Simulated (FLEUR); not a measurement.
# ErOF: which magnetic order is lowest

Aim: find out whether ErOF carries moments, and which collinear order costs least.

Main program and level: FLEUR MaX-R8.1; PBE with U = 6 eV on Er f; all-electron FLAPW, Dirac cores, scalar-relativistic bands.

## 1. The starting structure

The structure is trigonal, space group R-3m (No. 166). The conventional cell has a = 3.744 Å, b = 3.744 Å, c = 18.645 Å, α = 90.00°, β = 90.00°, γ = 120.00°. Nearest to Er lie 4 O at 2.23 to 2.24 Å and 4 F at 2.39 to 2.40 Å. Nearest to O lie 4 Er at 2.23 to 2.24 Å. Nearest to F lie 4 Er at 2.39 to 2.40 Å. Farther neighbours and most contacts between anions are not listed.

Coordinates:

```xyz
6
Lattice="1.8719 1.0807 6.2152 -1.8719 1.0807 6.2152 0.0000 -2.1615 6.2152" Properties=species:S:1:pos:R:3 pbc="T T T"
Er    0.0000    0.0000   13.8229
Er    0.0000    0.0000    4.8226
O     0.0000    0.0000   11.5837
O     0.0000    0.0000    7.0618
F     0.0000    0.0000   16.2114
F     0.0000    0.0000    2.4341
```

The cell comes from a database of computed structures and need not be the stable phase.

## 2. Order 1, typed as ferro ++

The parallel start comes first: it shows whether parallel moments hold. The U counters the self-interaction that shrinks the moments of a localised shell.

The file n_mmp_mat seeds the f occupations with whole cubic orbitals by Hund's first rule, so that the U acts from the first pass. inpgen writes inp.xml from crystal.txt; cutoffs, mixing, functional, smearing and local orbitals are then set in the file. The k list default-1 (kpts.xml, not shown) is a Γ-centred 6×6×6 mesh; where the ranks do not divide the number of points, some are split in two of half the weight.

inp.xml

```
<?xml version="1.0" encoding="UTF-8" standalone="no"?>
<fleurInput fleurInputVersion="0.39">
   <comment>
      ErOF
   </comment>
   <calculationSetup>
      <cutoffs Kmax="4.05" Gmax="12.1" GmaxXC="12.1" numbands="0"/>
      <scfLoop itmax="130" minDistance="0.0001" maxIterBroyd="15" imix="Anderson" alpha="0.05" precondParam="0.0" spinf="2.0" sdNocoIR="T"/>
      <coreElectrons ctail="T" frcor="F" kcrel="0" coretail_lmax="0"/>
      <xcFunctional name="pbe" relativisticCorrections="F"/>
      <magnetism jspins="2"/>
      <soc l_soc="F" theta="0.0" phi="0.0" spav="F"/>
      <expertModes spex="0" secvar="F"/>
      <geometryOptimization l_f="F" forcealpha="1.0" forcemix="BFGS" epsdisp="0.00001" epsforce="0.00001"/>
      <ldaU l_linMix="F" mixParam="0.05" spinf="1.0"/>
   </calculationSetup>
   <cell>
      <bzIntegration valenceElectrons="70.0" mode="hist" fermiSmearingEnergy="0.00293995">
         <kPointListSelection listName="default-1"/>
         <xi:include xmlns:xi="http://www.w3.org/2001/XInclude" href="kpts.xml"> </xi:include>
      </bzIntegration>
      <xi:include xmlns:xi="http://www.w3.org/2001/XInclude" href="sym.xml"> </xi:include>
      <bulkLattice scale="1.0">
         <bravaisMatrix>
            <row-1>    3.5373970077248855     2.0423171145844496    11.7449599556820381</row-1>
            <row-2>   -3.5373970077248855     2.0423171145844496    11.7449599556820381</row-2>
            <row-3>    0.0000000000000000    -4.0846342293200779    11.7449599556631412</row-3>
         </bravaisMatrix>
      </bulkLattice>
   </cell>
   <atomSpecies>
      <species name="Erbium (Er3.000" element="Er" atomicNumber="68">
         <mtSphere radius="2.62" gridPoints="867" logIncrement="0.015"/>
         <atomicCutoffs lmax="10" lnonsphr="8"/>
         <electronConfig flipSpins="F">
            <coreConfig>(1s1/2) (2s1/2) (2p1/2) (2p3/2) (3s1/2) (3p1/2) (3p3/2) (4s1/2) (3d3/2) (3d5/2) (4p1/2) (4p3/2) (4d3/2) (4d5/2)</coreConfig>
            <valenceConfig>(5s1/2) (5p1/2) (5p3/2) (6s1/2) (4f5/2) (4f7/2)</valenceConfig>
            <stateOccupation state="(4f5/2)" spinUp="3.0" spinDown="2.1428571428571"/>
            <stateOccupation state="(4f7/2)" spinUp="4.0" spinDown="2.8571428571429"/>
         </electronConfig>
         <energyParameters s="6" p="6" d="5" f="4"/>
         <ldaU l="3" U="6.0" J="0.0" l_amf="F"/>
         <lo type="SCLO" l="0" n="5" eDeriv="0"/>
         <lo type="SCLO" l="1" n="5" eDeriv="0"/>
      </species>
      <species name="Oxygen (O)" element="O" atomicNumber="8">
         <mtSphere radius="1.48" gridPoints="489" logIncrement="0.022"/>
         <atomicCutoffs lmax="6" lnonsphr="4"/>
         <electronConfig flipSpins="F">
            <coreConfig>(1s1/2)</coreConfig>
            <valenceConfig>(2s1/2) (2p1/2) (2p3/2)</valenceConfig>
            <stateOccupation state="(2p1/2)" spinUp="0.666667" spinDown="0.666667"/>
            <stateOccupation state="(2p3/2)" spinUp="1.333333" spinDown="1.333333"/>
         </electronConfig>
         <energyParameters s="2" p="2" d="3" f="4"/>
      </species>
      <species name="Fluorine (F)" element="F" atomicNumber="9">
         <mtSphere radius="1.78" gridPoints="589" logIncrement="0.018"/>
         <atomicCutoffs lmax="6" lnonsphr="4"/>
         <electronConfig flipSpins="F">
            <coreConfig>(1s1/2)</coreConfig>
            <valenceConfig>(2s1/2) (2p1/2) (2p3/2)</valenceConfig>
            <stateOccupation state="(2p1/2)" spinUp="0.833333" spinDown="0.833333"/>
            <stateOccupation state="(2p3/2)" spinUp="1.666667" spinDown="1.666667"/>
         </electronConfig>
         <energyParameters s="2" p="2" d="3" f="4"/>
      </species>
   </atomSpecies>
   <atomGroups>
      <atomGroup species="Erbium (Er3.000">
         <relPos label="                   1">-.2586478000 -.2586478000 -.2586478000</relPos>
         <relPos label="                   2">.2586478000 .2586478000 .2586478000</relPos>
         <force calculate="T" relaxXYZ="TTT"/>
      </atomGroup>
      <atomGroup species="Oxygen (O)">
         <relPos label="                   3">-.3787414200 -.3787414200 -.3787414200</relPos>
         <relPos label="                   4">.3787414200 .3787414200 .3787414200</relPos>
         <force calculate="T" relaxXYZ="TTT"/>
      </atomGroup>
      <atomGroup species="Fluorine (F)">
         <relPos label="                   5">-.1305470100 -.1305470100 -.1305470100</relPos>
         <relPos label="                   6">.1305470100 .1305470100 .1305470100</relPos>
         <force calculate="T" relaxXYZ="TTT"/>
      </atomGroup>
   </atomGroups>
   <output dos="F" band="F" slice="F">
      <bandDOS minEnergy="-.5*Htr" maxEnergy="0.5*Htr" sigma="0.015" storeEVData="T"/>
      <plotting iplot="0" polar="F">
         <plot TwoD="T" vec1="  1.0  0.0  0.0" vec2="  0.0  1.0  0.0" vec3="  0.0  0.0  1.0" zero="  0.0  0.0  0.0" file="plot"/>
      </plotting>
      <moessbauerParams electricFieldGradient="F" isomerShift="F" coreHyperfine="F" valenceHyperfine="F"/>
   </output>
</fleurInput>
```

crystal.txt

```
ErOF
&input film=F cartesian=F /
1.87190988243  1.08074767449  6.21516515160
-1.87190988243  1.08074767449  6.21516515160
0.00000000000  -2.16149534906  6.21516515159
1.8897261246
1.0 1.0 1.0

6
68 0.74135220000  0.74135220000  0.74135220000 : 3.000
68 0.25864780000  0.25864780000  0.25864780000 : 3.000
8 0.62125858000  0.62125858000  0.62125858000
8 0.37874142000  0.37874142000  0.37874142000
9 0.86945299000  0.86945299000  0.86945299000
9 0.13054701000  0.13054701000  0.13054701000

&kpt div1=6 div2=6 div3=6 gamma=T /
```

Started as:

```sh
OMP_NUM_THREADS=1 inpgen -f crystal.txt > inpgen.log  # inp.xml is then edited as shown
OMP_NUM_THREADS=1 mpirun -n 4 fleur_MPI > fleur.log
```

Output:

```text
Welcome to FLEUR        (www.flapw.de)
      MaX-Release 8.1          (www.max-centre.eu)

 ========== k-point set info ==========
 Selected k-point list: default-1
 k-point list type: mesh
 6 x 6 x 6
 Number of k points: 32

 ------------Calculation Setup---------------------------
 Number of MPI-tasks      :            4
 Number of PE/node        :            4
 Number of OMP-threads    :            1
 k-points in parallel     :            4
 pe's per k-point         :            1
 No of k-point loops      :            8
 Eigenvalue solver        :       lapack
 Number of basis functions:          621
 Approximate size of matrices (H+S) per k-point:         0.006 GB
 --------------------------------------------------------
 Iteration:     1   Distance:      50.84098187 me/bohr^3
 Iteration:     2   Distance:      43.50475301 me/bohr^3
 Iteration:     3   Distance:      33.64221162 me/bohr^3
 Iteration:     4   Distance:      83.16056861 me/bohr^3
 Iteration:     5   Distance:      25.32784600 me/bohr^3
 Iteration:     6   Distance:      24.30500307 me/bohr^3
 Iteration:     7   Distance:      24.58312694 me/bohr^3
 Iteration:     8   Distance:      24.59146345 me/bohr^3
 Iteration:     9   Distance:      18.45122007 me/bohr^3
 Iteration:    10   Distance:      18.15260176 me/bohr^3
[... 12 iterations left out ...]
 Iteration:    23   Distance:       0.13198091 me/bohr^3
 Iteration:    24   Distance:       0.01307597 me/bohr^3
 Iteration:    25   Distance:       0.01400982 me/bohr^3
 Iteration:    26   Distance:       0.00443138 me/bohr^3
 Iteration:    27   Distance:       0.00057147 me/bohr^3
 Iteration:    28   Distance:       0.00075378 me/bohr^3
 Iteration:    29   Distance:       0.00046070 me/bohr^3
 Iteration:    30   Distance:       0.00039291 me/bohr^3
 Iteration:    31   Distance:       0.00013263 me/bohr^3
 Iteration:    32   Distance:       0.00005876 me/bohr^3

 ********************************************************************
 Run finished successfully
 Stop message:
   all done
 ********************************************************************

--- out.xml (last complete iteration) ---
<iteration numberForCurrentRun="   32" overallNumber="   32">
         [... left out ...]
         <bandgap value="2.0532601795" units="eV"/>
         <sumValenceSingleParticleEnergies value="-10.5138630609" units="Htr"/>
         <FermiEnergy value="0.2409621769" units="Htr"/>
         <valenceDensity>
            <mtCharges spin="1">
               <mtCharge atomType="1" total="11.4849557" s="1.0718522" p="3.0127469" d="0.3488486" f="7.0271862"/>
               <mtCharge atomType="2" total="2.4229511" s="0.7367053" p="1.6833255" d="0.0024349" f="0.0004024"/>
               <mtCharge atomType="3" total="3.3549372" s="0.9227501" p="2.4262603" d="0.0046967" f="0.0009701"/>
            </mtCharges>
            <mtCharges spin="2">
               <mtCharge atomType="1" total="8.5170467" s="1.0688018" p="3.0047506" d="0.3319640" f="4.0873722"/>
               <mtCharge atomType="2" total="2.4087049" s="0.7371984" p="1.6687219" d="0.0023390" f="0.0003732"/>
               <mtCharge atomType="3" total="3.3497076" s="0.9226737" p="2.4212494" d="0.0046070" f="0.0009369"/>
            </mtCharges>
            <spinDependentCharge spin="1" total="38.0000000" interstitial="3.4743119" mtSpheres="34.5256881"/>
            <spinDependentCharge spin="2" total="32.0000000" interstitial="3.4490818" mtSpheres="28.5509182"/>
            <totalCharge value="70.0000000000"/>
         </valenceDensity>
         [... left out ...]
         <allElectronCharges>
            <spinDependentCharge spin="1" total="88.0000000" interstitial="3.4743188" mtSpheres="84.5256812"/>
            <spinDependentCharge spin="2" total="82.0000000" interstitial="3.4490894" mtSpheres="78.5509106"/>
            <totalCharge value="169.9999999895"/>
         </allElectronCharges>
         <magneticMomentsInMTSpheres units="muBohr">
            <globalMagMoment atomType="1" vec="0.00000   0.00000   2.96791"/>
            <localMagMoment atomType="1" vec="0.00000   0.00000   2.96791"/>
            <globalMagMoment atomType="2" vec="0.00000   0.00000   0.01425"/>
            <localMagMoment atomType="2" vec="0.00000   0.00000   0.01425"/>
            <globalMagMoment atomType="3" vec="0.00000   0.00000   0.00523"/>
            <localMagMoment atomType="3" vec="0.00000   0.00000   0.00523"/>
         </magneticMomentsInMTSpheres>
         <moessbauerParams unitsHFF="kG" unitsIS="e/bohr^3" unitsEFG="Htr/bohr^2">
         </moessbauerParams>
         <totalEnergy value="   -26550.1588042616" units="Htr">
            <sumOfEigenvalues value="   -16232.5174450353">
               <coreElectrons value="-16222.0035819743"/>
               <valenceElectrons value="-10.5138630609"/>
            </sumOfEigenvalues>
            <densityCoulombPotentialIntegral value="-44723.0897715287"/>
            <densityEffectivePotentialIntegral value="-45502.5273366532"/>
            <chargeDenXCDenIntegral value="-596.6625285418"/>
            <FockExchangeEnergyValence value="0.0000000000"/>
            <FockExchangeEnergyCore value="0.0000000000"/>
            <atomTypeDependentContributions atomType="1">
               <electronNucleiInteractionDifferentMTs value="32368.0627351497"/>
               <MadelungTerm value="-69.1972621868"/>
            </atomTypeDependentContributions>
            <atomTypeDependentContributions atomType="2">
               <electronNucleiInteractionDifferentMTs value="174.6837865096"/>
               <MadelungTerm value="-8.3323173150"/>
            </atomTypeDependentContributions>
            <atomTypeDependentContributions atomType="3">
               <electronNucleiInteractionDifferentMTs value="239.4694839498"/>
               <MadelungTerm value="-4.6532961418"/>
            </atomTypeDependentContributions>
            <dftUCorrection value="-2.4375996792"/>
            <tkbTimesEntropy value="0.0000000000"/>
            <freeEnergy value="-26550.1588042616"/>
            <extrapolationTo0K value="-26550.1588042616"/>
         </totalEnergy>
         <ldaUDensityMatrix>
            <densityMatrixFor spin="1" atomType="1" uIndex="1" l="3" U="6.00000000" J="0.00000000">
               (+1.00632,+0.00000) (+0.00000,+0.00000) (+0.00000,+0.00000) (+0.00000,+0.00549) (+0.00000,+0.00000) (+0.00000,+0.00000) (+0.00445,+0.00000)
               (+0.00000,+0.00000) (+1.00120,+0.00000) (+0.00000,+0.00000) (+0.00000,+0.00000) (+0.00000,-0.00049) (+0.00000,+0.00000) (+0.00000,+0.00000)
               (+0.00000,+0.00000) (+0.00000,+0.00000) (+1.00040,+0.00000) (+0.00000,+0.00000) (+0.00000,+0.00000) (+0.00000,+0.00049) (+0.00000,+0.00000)
               (+0.00000,-0.00549) (+0.00000,+0.00000) (+0.00000,+0.00000) (+1.01134,+0.00000) (+0.00000,+0.00000) (+0.00000,+0.00000) (+0.00000,-0.00549)
               (+0.00000,+0.00000) (+0.00000,+0.00049) (+0.00000,+0.00000) (+0.00000,+0.00000) (+1.00040,+0.00000) (+0.00000,+0.00000) (+0.00000,+0.00000)
               (+0.00000,+0.00000) (+0.00000,+0.00000) (+0.00000,-0.00049) (+0.00000,+0.00000) (+0.00000,+0.00000) (+1.00120,+0.00000) (+0.00000,+0.00000)
               (+0.00445,+0.00000) (+0.00000,+0.00000) (+0.00000,+0.00000) (+0.00000,+0.00549) (+0.00000,+0.00000) (+0.00000,+0.00000) (+1.00632,+0.00000)
            </densityMatrixFor>
            <densityMatrixFor spin="2" atomType="1" uIndex="1" l="3" U="6.00000000" J="0.00000000">
               (+0.03062,+0.00000) (+0.00000,+0.00000) (+0.00000,+0.00000) (+0.00000,+0.01110) (+0.00000,+0.00000) (+0.00000,+0.00000) (+0.01288,+0.00000)
               (+0.00000,+0.00000) (+0.99987,+0.00000) (+0.00000,+0.00000) (+0.00000,+0.00000) (+0.00000,-0.00045) (+0.00000,+0.00000) (+0.00000,+0.00000)
               (+0.00000,+0.00000) (+0.00000,+0.00000) (+0.99934,+0.00000) (+0.00000,+0.00000) (+0.00000,+0.00000) (+0.00000,+0.00045) (+0.00000,+0.00000)
               (+0.00000,-0.01110) (+0.00000,+0.00000) (+0.00000,+0.00000) (+0.02770,+0.00000) (+0.00000,+0.00000) (+0.00000,+0.00000) (+0.00000,-0.01110)
               (+0.00000,+0.00000) (+0.00000,+0.00045) (+0.00000,+0.00000) (+0.00000,+0.00000) (+0.99934,+0.00000) (+0.00000,+0.00000) (+0.00000,+0.00000)
               (+0.00000,+0.00000) (+0.00000,+0.00000) (+0.00000,-0.00045) (+0.00000,+0.00000) (+0.00000,+0.00000) (+0.99987,+0.00000) (+0.00000,+0.00000)
               (+0.01288,+0.00000) (+0.00000,+0.00000) (+0.00000,+0.00000) (+0.00000,+0.01110) (+0.00000,+0.00000) (+0.00000,+0.00000) (+0.03062,+0.00000)
            </densityMatrixFor>
         </ldaUDensityMatrix>
         <ldaUDensityMatrixConvergence>
            <distance spin="1" distance="0.000000"/>
            <distance spin="2" distance="0.000002"/>
         </ldaUDensityMatrixConvergence>
         <densityConvergence units="me/bohr^3">
            <chargeDensity spin="1" distance="0.0000256545"/>
            <chargeDensity spin="2" distance="0.0000520127"/>
            <overallChargeDensity distance="0.0000587554"/>
            <spinDensity distance="0.0000572254"/>
         </densityConvergence>
      </iteration>
```

Wall time 2.4 min (4 MPI ranks of Intel Xeon Platinum 8259CL at 2.50GHz (Skylake/Cascade Lake), shared host); peak memory 0.39 GiB; 9.6 min of CPU time.

Spin moment in the muffin-tin sphere by atom:

```csv
atom,spin moment in the muffin-tin sphere (μB)
Er1,2.97
Er2,2.97
O3,0.01
O4,0.01
F5,0.01
F6,0.01
```

This step gave:

* free energy: -722466.6261 eV
* program's band gap on this mesh (in a metal only a level spacing): 2.053 eV
* magnetization: 6 μB
* final state: ferromagnetic

After 32 cycles the largest moment stands at 2.97 μB.

(Part 1 of 3 ends here.)

[Logs and program files are shortened in this print: banners, set-up blocks, solver, clock and traceback lines can be left out without a mark of their own.]

[Logs are printed without paths, hosts, clocks, repeated set-up lines and the standing remarks that a program may print on its own settings, such as how far it seeks lower states.]

[Hosts, paths, dates, database ids (printed as entryN), source tags and the programs' standing remarks are cut or masked in the printed files.]

[Where a cell is said to come from a database of computed structures, the database is the Materials Project.]
